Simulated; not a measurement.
# Cu_i (void) in ZnO (P6_3mc), charge +1, part 2 of 2

How does the lattice of ZnO (P6_3mc) respond to Cu_i (void) at charge +1, and which states lie at the filling edge? The model is a cell of 72 host atoms with 1 Cu put in.

Plane-wave PAW DFT, r2SCAN; relaxation and single points of a defect supercell at fixed charge in a uniform background.

So far: Set-up; Relaxation, r2SCAN.

## Step 3: Levels and charges at this geometry

Level of this step: plane-wave PAW DFT, r2SCAN; single point of a charged defect supercell on the structure relaxed with r2SCAN; PAW set soft_1.

Defect states can disperse in a cell of this size, so the energy is taken again at a 2×2×2 shifted mesh, on the relaxed structure. This run also reports how far each state near the gap is spread.

The sampling is now a 2×2×2 shifted mesh.

File qp1.point/input.yaml:

```yaml
crystal:
  checkpoint: "../qp1.relax.run"
  host: checkpoint
total_charge: 1
basis:
  ecutwfc: 500
  xc_grid: 2
hamiltonian:
  xc: r2scan
  pseudopotentials: { kind: paw, paw: { folder: soft_1 } }
kpoints:
  mp_grid: { grid: [2, 2, 2], shift: [0.5, 0.5, 0.5] }
scf:
  occupations: { method: fermi_dirac, width: 0.01 }
  max_iter: 80
output:
  forces: true
  eigenvalues: true
  charged_corrections:
    epsilon: [5.3, 5.3, 5.34]
    static_epsilon: [10.07, 10.07, 10.93]
    defect_position: [0.666667, 0.666667, 0.095078]
  eigenstates: { localisation: true }
  populations: true
  band_densities: [{ bands: [v1, v1] }, { bands: [c1, c1] }]
  write_density: true
  write_potential: true
  volumetric_format: npy
  elf: true
checkpoint:
  read: "../qp1.relax.run"
  write: "../qp1.point.run"
  compress: false
  write_wavefunctions: false
  write_every: 100000
```

On the command line:

```sh
$ dft run input.yaml --threads 4 --pin off --max-ram 15073MiB --backend cpu --events-out ev --progress --plain --runs-dir out
```

Numbers of over 12 decimals in the logs are rounded to 6 here.

Log:

```text
[...]
crystal.checkpoint: the structure is that of <dir>, a `relax` run, at its step 6: its result, under r2scan at a charge of 1 e; 73 atoms read, 0 with a starting moment; crystal.structure_sha256 for this input is
[...]
Crystal: 73 atoms, lattice volume = 850.248 Å³
Basis set: ecut = 500 eV, 21561 PW (Γ), exchange–correlation on 144×144×160 points (8 copies of the dense FFT grid, shifted against one another)
Bands: 406, of which v1, the nominal top of the filled ones, is band 333 counted from 1 (332 counted from 0)
Symmetry: 1 space group operations
[...]
k-points: 4 of 8 (time reversal used)
[...]
Stability of the state it starts from, as read at its close in the unpolarized treatment: not read negative (Ritz values of 1 − χ₀K, real part plus size of imaginary part, from 1.1 to 1.1, by its mixing steps under no symmetry)
[...]
SCF iter   8: F=-146854.516449 eV  HF=-146854.516449 eV  |F-HF|=2.19e-8  |Δ(HF+E_count)|=   3.83e-8  Δρ=2.36e-6  dr2=3.70e-8  dr2_τ=2.30e-9  ethr=1.50e-11  ⟨swp⟩=8.0  Hψ=9500  notcnv=0
SCF 1 converged in 8 iterations: F = -146854.516449 eV  dr2 = 3.70e-8
[...]
SCF converged after 8 iterations
Free energy (F): -146854.516449 eV
[...]
Internal energy: -146854.516449 eV  (E = F + TS)
E sigma→0 (E₀):  -146854.516449 eV
Fermi energy:    8.442317 eV
[...]
--- Forces (eV/Å), atoms counted from 1 ---
  atom   1  Zn    -0.01120787     0.00648069     0.00483898
  atom   2  Zn     0.01523531    -0.00784105     0.00874310
  [... 31 atoms left out ...]
  atom  34  Zn     0.00530776    -0.00826873     0.00215004
  [... 1 atom left out ...]
  atom  36  O      0.00402128     0.01373011     0.00603129
  [... 2 atoms left out ...]
  atom  39  O      0.00161612     0.00125252    -0.01289704
  [... 7 atoms left out ...]
  atom  47  O      0.00193457    -0.00242065    -0.00159222
  [... 10 atoms left out ...]
  atom  58  Zn     0.00654001    -0.00372580     0.00472797
  [... 1 atom left out ...]
  atom  60  O     -0.01098628     0.00626367    -0.00663198
  [... 5 atoms left out ...]
  atom  66  Zn     0.01032281     0.00185687     0.00382065
  [... 1 atom left out ...]
  atom  68  O     -0.01058428    -0.00355930     0.00697673
  [... 2 atoms left out ...]
  atom  71  O     -0.00137464    -0.00157827    -0.01474609
  [... 1 atom left out ...]
  atom  73  Cu     0.01158682    -0.01548170    -0.00634784
  max |Σ_I F_I| component: 5.56e-3 eV/Å
[...]
F Makov-Payne    = n/a  (the rows are of the electrons' constant alone; dft place-levels tells what screens the charge)
[...]
--- Band table (eV) ---
[...]
[... further k-points left out ...]
--- Löwdin populations: 73 sites ---
  site symbol       q [e]
     0     Zn     10.5128
     1     Zn     10.5104
  [... 31 atoms left out ...]
    33     Zn     10.5297
  [... 1 atom left out ...]
    35      O      7.2641
  [... 2 atoms left out ...]
    38      O      7.2964
  [... 7 atoms left out ...]
    46      O      7.2965
  [... 10 atoms left out ...]
    57     Zn     10.5296
  [... 1 atom left out ...]
    59      O      7.2652
  [... 5 atoms left out ...]
    65     Zn     10.5298
  [... 1 atom left out ...]
    67      O      7.2636
  [... 2 atoms left out ...]
    70      O      7.2964
  [... 1 atom left out ...]
    72     Cu     18.3941
  spilling = 0.009037 (of n_electrons = 666.000000)
--- Band densities, each state counted as filled ---
  window                                       electrons  max residual (eV)  cut levels
  bands: [v1, v1]                               2.000000             2.1e-9           0
  bands: [c1, c1]                               2.000000             1.1e-4           0
```

The job ended after 3 min (4 threads of Arm Neoverse V2, shared host; peak memory 7.6 GiB).

Under r2SCAN at a 2×2×2 shifted mesh the largest force component on this structure is 0.02 eV/Å.

From eigenstates.tsv, first k-point; energies on the run's zero. The participation number counts the atoms that a state is spread over, of 73; bands count from 0.

```
spin  band  energy (eV)  occupation  participation  largest share on  share
both   327        6.960        2.00           23.9              Cu73   0.17
both   328        6.984        2.00           15.4              Cu73   0.23
both   329        7.130        2.00            2.6              Cu73   0.62
both   330        7.158        2.00            2.6              Cu73   0.61
both   331        7.661        2.00            2.1              Cu73   0.69
both   332        7.729        2.00            2.3              Cu73   0.65
both   333        9.698        0.00           66.2              Cu73   0.04
both   334       10.481        0.00           52.1              Cu73   0.06
both   335       10.674        0.00           60.5              Zn57   0.03
both   336       10.875        0.00           65.6               O35   0.02
both   337       11.449        0.00           57.3                O8   0.03
```

Under r2SCAN at the first k-point of a 2×2×2 shifted mesh, the highest filled state is spread over 2 of 73 atoms, and the lowest empty one, 1.97 eV above it, is spread over 66 of 73 atoms.

Valence electrons by atom (Löwdin), nearest atoms first, with the excess over far atoms of the same element, which can also hold differences between inequivalent host sites (the log counts sites from 0):

```
atom  distance from the centre (Å)  electrons  excess
Cu73                          0.39     18.394       -
 O36                          2.14      7.264  -0.047
 O68                          2.15      7.264  -0.047
 O60                          2.15      7.265  -0.046
Zn34                          2.23     10.530   0.016
Zn58                          2.24     10.530   0.016
Zn66                          2.24     10.530   0.017
 O39                          2.47      7.296  -0.015
```

Smooth density of the highest filled band in the ac plane at fractional y = 0.667, through the centre, with atoms of Cu within 0.45 Å of it.

Ten steps, logarithmic in the rise over the least value, from '_' (0.0 Å⁻³) to '@' (3.4 Å⁻³), each cell a mean:
```
______________________________________________________
______________________________________________________
______________________________________________________
______________________________________________________
______________________________________________________
______________________________________________________
______________________________________________________
______________________________________________________
______________________________________________________
______________________________________________________
______________________________________________________
______________________________________________________
______________________________________________________
______________________________________________________
______________________________________________________
______________________________________________________
______________________________________________________
______________________________________________________
______________________________________________________
______________________________..--==++--..____________
______________________________..++@@@@##--..__________
______________________________..--****++--..__________
________________________________..____....____________
______________________________________________________
```
Columns run along a (9.7 Å), rows up along c (10.4 Å). Atoms in or near the plane, at fractional coordinates: Cu at (0.67, 0.13).

Smooth density of the lowest empty band in the ac plane at fractional y = 0.667, through the centre, with atoms of Cu within 0.45 Å of it.

Ten steps, logarithmic in the rise over the least value, from '_' (0.05 × 1e-2 Å⁻³) to '@' (8.76 × 1e-2 Å⁻³), each cell a mean:
```
::....________..::::::..______..::::--::::______..::::
....__________..........________..::::....________..::
::....________....::::....____....::::....______....::
::::..........::::::::::::....::::::::::::....::::::::
::::::::....::::::::::::::::::::::::::::::::::::::::::
::::::........::::::::::........::::::::::........::::
......________..........________....::....________....
....____________......__________........__________....
......________..........________..........________....
::::............::::::::........::::::::::........::::
::::::::....::::::::::::::::::::::::::::::::::::::::::
::::::........::::::::::......::::::::::::......::::::
::....______....::::....______....::::....______....::
....__________........__________........__________....
::....______......::::....____....::::::....____....::
::::::........::::::::::::::::::::::::::::::::::::::::
--::::::::::::::----------::------------------::------
--::::......::::::------::..::::----------::::::::----
::::..______....::::::::..____..::......::..____..::::
::....________....::::..______::::++**--::..______..::
::....______....::::::......::====%%@@##==--........::
::::::........::::::::::::::--====##%%++++==--::::::::
::::::::..::::::::::::::::::--====------====--::::::::
::::::..__....::::::::::::..::------------::....::::::
```
Columns run along a (9.7 Å), rows up along c (10.4 Å). Atoms in or near the plane, at fractional coordinates: Cu at (0.67, 0.13).

Electrostatic potential energy in the ac plane at fractional y = 0.667, through the centre, with atoms of Cu within 0.45 Å of it. With pseudopotentials it is smooth inside the atoms' cores, unlike the true potential.

Ten even steps from '_' (-1 eV) to '@' (12 eV), each cell a mean:
```
@@@@##++::--##%%@@@@%%##==::==##%%@@@@@@%%**::--**%%@@
@@@@@@##**##%%@@@@@@@@%%##**##%%@@@@@@@@@@##****##@@@@
@@@@@@@@%%%%@@@@@@@@@@@@%%%%%%@@@@@@@@@@@@@@%%%%@@@@@@
@@@@@@%%%%%%%%@@@@@@@@@@%%%%%%%%@@@@@@@@@@%%%%%%%%@@@@
@@@@%%##++++##%%@@@@@@%%##****##%%@@@@@@%%##****##%%@@
@@%%##++__..**%%@@@@%%##++..::**%%@@@@%%##++..::**%%@@
@@@@%%**::--##%%@@@@@@%%++::--**%%@@@@@@%%**::--**%%@@
@@@@@@##**##%%@@@@@@@@@@##**##%%@@@@@@@@@@##**##%%@@@@
@@@@@@@@%%%%@@@@@@@@@@@@@@%%%%@@@@@@@@@@@@@@%%%%@@@@@@
@@@@@@%%%%%%@@@@@@@@@@@@%%%%%%%%@@@@@@@@@@%%%%%%%%@@@@
@@%%%%**++**##%%@@@@%%%%**++**##%%@@@@%%%%**++++##%%@@
@@%%##==__::**%%@@@@%%##==..::**%%@@@@%%##==..::**%%@@
@@@@##++::--##%%@@@@@@##++--==##%%@@@@@@%%++::==##%%@@
@@@@@@##**##%%@@@@@@@@@@######%%@@@@@@@@@@%%####%%@@@@
@@@@@@@@%%%%@@@@@@@@@@@@@@%%%%@@@@@@@@@@@@@@%%%%@@@@@@
@@@@@@%%%%%%%%@@@@@@@@%%%%%%%%%%@@@@@@@@@@%%%%%%%%%%@@
@@%%%%##++++##%%@@@@%%##**++**##%%@@@@@@%%##**++**##%%
@@%%##++....**%%%%%%%%##++--++############**==--++##%%
@@@@%%++::--**%%@@@@@@%%**++****++::::--****++++##%%@@
@@@@@@##**##%%@@@@@@@@@@%%####++________..**####%%@@@@
@@@@@@@@%%%%@@@@@@@@@@@@@@%%##--__________**%%@@@@@@@@
@@@@@@%%%%%%%%@@@@@@@@@@@@%%##==________..**%%%%@@@@@@
@@%%%%**++**##%%@@@@@@%%##******--....::++****####%%@@
@@%%##==__::**%%%%@@%%##==--==**##########++--==**%%%%
```
Columns run along a (9.7 Å; values clipped at the 3rd and 97th percentile), rows up along c (10.4 Å). Atoms in or near the plane, at fractional coordinates: Cu at (0.67, 0.13).

From the caveats of place-levels on the r2SCAN run of this state at a 2×2×2 shifted mesh, each cut to its opening words:

- charge +1: it parts from the run at its places by a charge that spreads by about 2.9 Å along one vector (1.5 Å or more is wide), by its potential at epsilon [5.3, 5.3, [...]
- charge +1: its displacements don't fall off away from the defect: farther atoms stand 0.023 Å off the host's places

## Step 4: What came out

```yaml
charge: +1
total_moment: none, the run has no spin polarisation
energy_gained_in_the_first_finished_relaxation_of_this_state_as_set_up: 2.66 eV, from the start as set up
largest_displacement_from_the_places_given_at_the_start: 0.38 Å
neighbours_of_cu73: O 2.00, O 2.00, O 2.01, Zn 2.41, Zn 2.42, Zn 2.42, Zn 2.45, Zn 2.45, Zn 2.45 Å
highest_filled_state_at_the_first_k_point: spread over 2 of 73 atoms
lowest_empty_state_at_the_first_k_point: 1.97 eV above it, spread over 66 of 73 atoms
```

In words: At charge +1 the cell relaxes by 2.66 eV from its start (a figure that depends in part on that start) in its first finished relaxation; after the last one (r2SCAN) atoms stand up to 0.38 Å from the places given at the start; at the first k-point the highest filled state is spread over 2 of 73 atoms and the lowest empty one lies 1.97 eV above it. place-levels (r2SCAN) holds charge +1 at 0 μB, and puts (+2/+1) at 0.00 eV (with band filling) and (+1/0) at 1.26 eV (with band filling) above the valence top, with a gap of 1.23 eV. The energy fell by 2.656 eV from the randomly displaced start; against the sites as typed, Cu73 ends farthest off, by 0.38 Å, once the mean shift is taken out. Against a neutral run at the same places, place-levels reads the difference in charge as wide (2.91 Å where it is widest against the cell, wide from 1.46 Å); the carrier so read can be that of either run. Limits: r2SCAN makes the gap too small and tends to spread out bound carriers.

[Logs are printed without paths, hosts, clocks, repeated set-up lines and the standing remarks that a program may print on its own settings, such as how far it seeks lower states.]

[Hosts, paths, dates, database ids (printed as entryN), source tags and the programs' standing remarks are cut or masked in the printed files.]

[A defect's name tells the site on which it was built; relaxed atoms can leave that site.]

[For some hosts the program warned that the k-mesh of the response run may be too coarse for force constants and the static dielectric constant; such warnings are not shown here.]
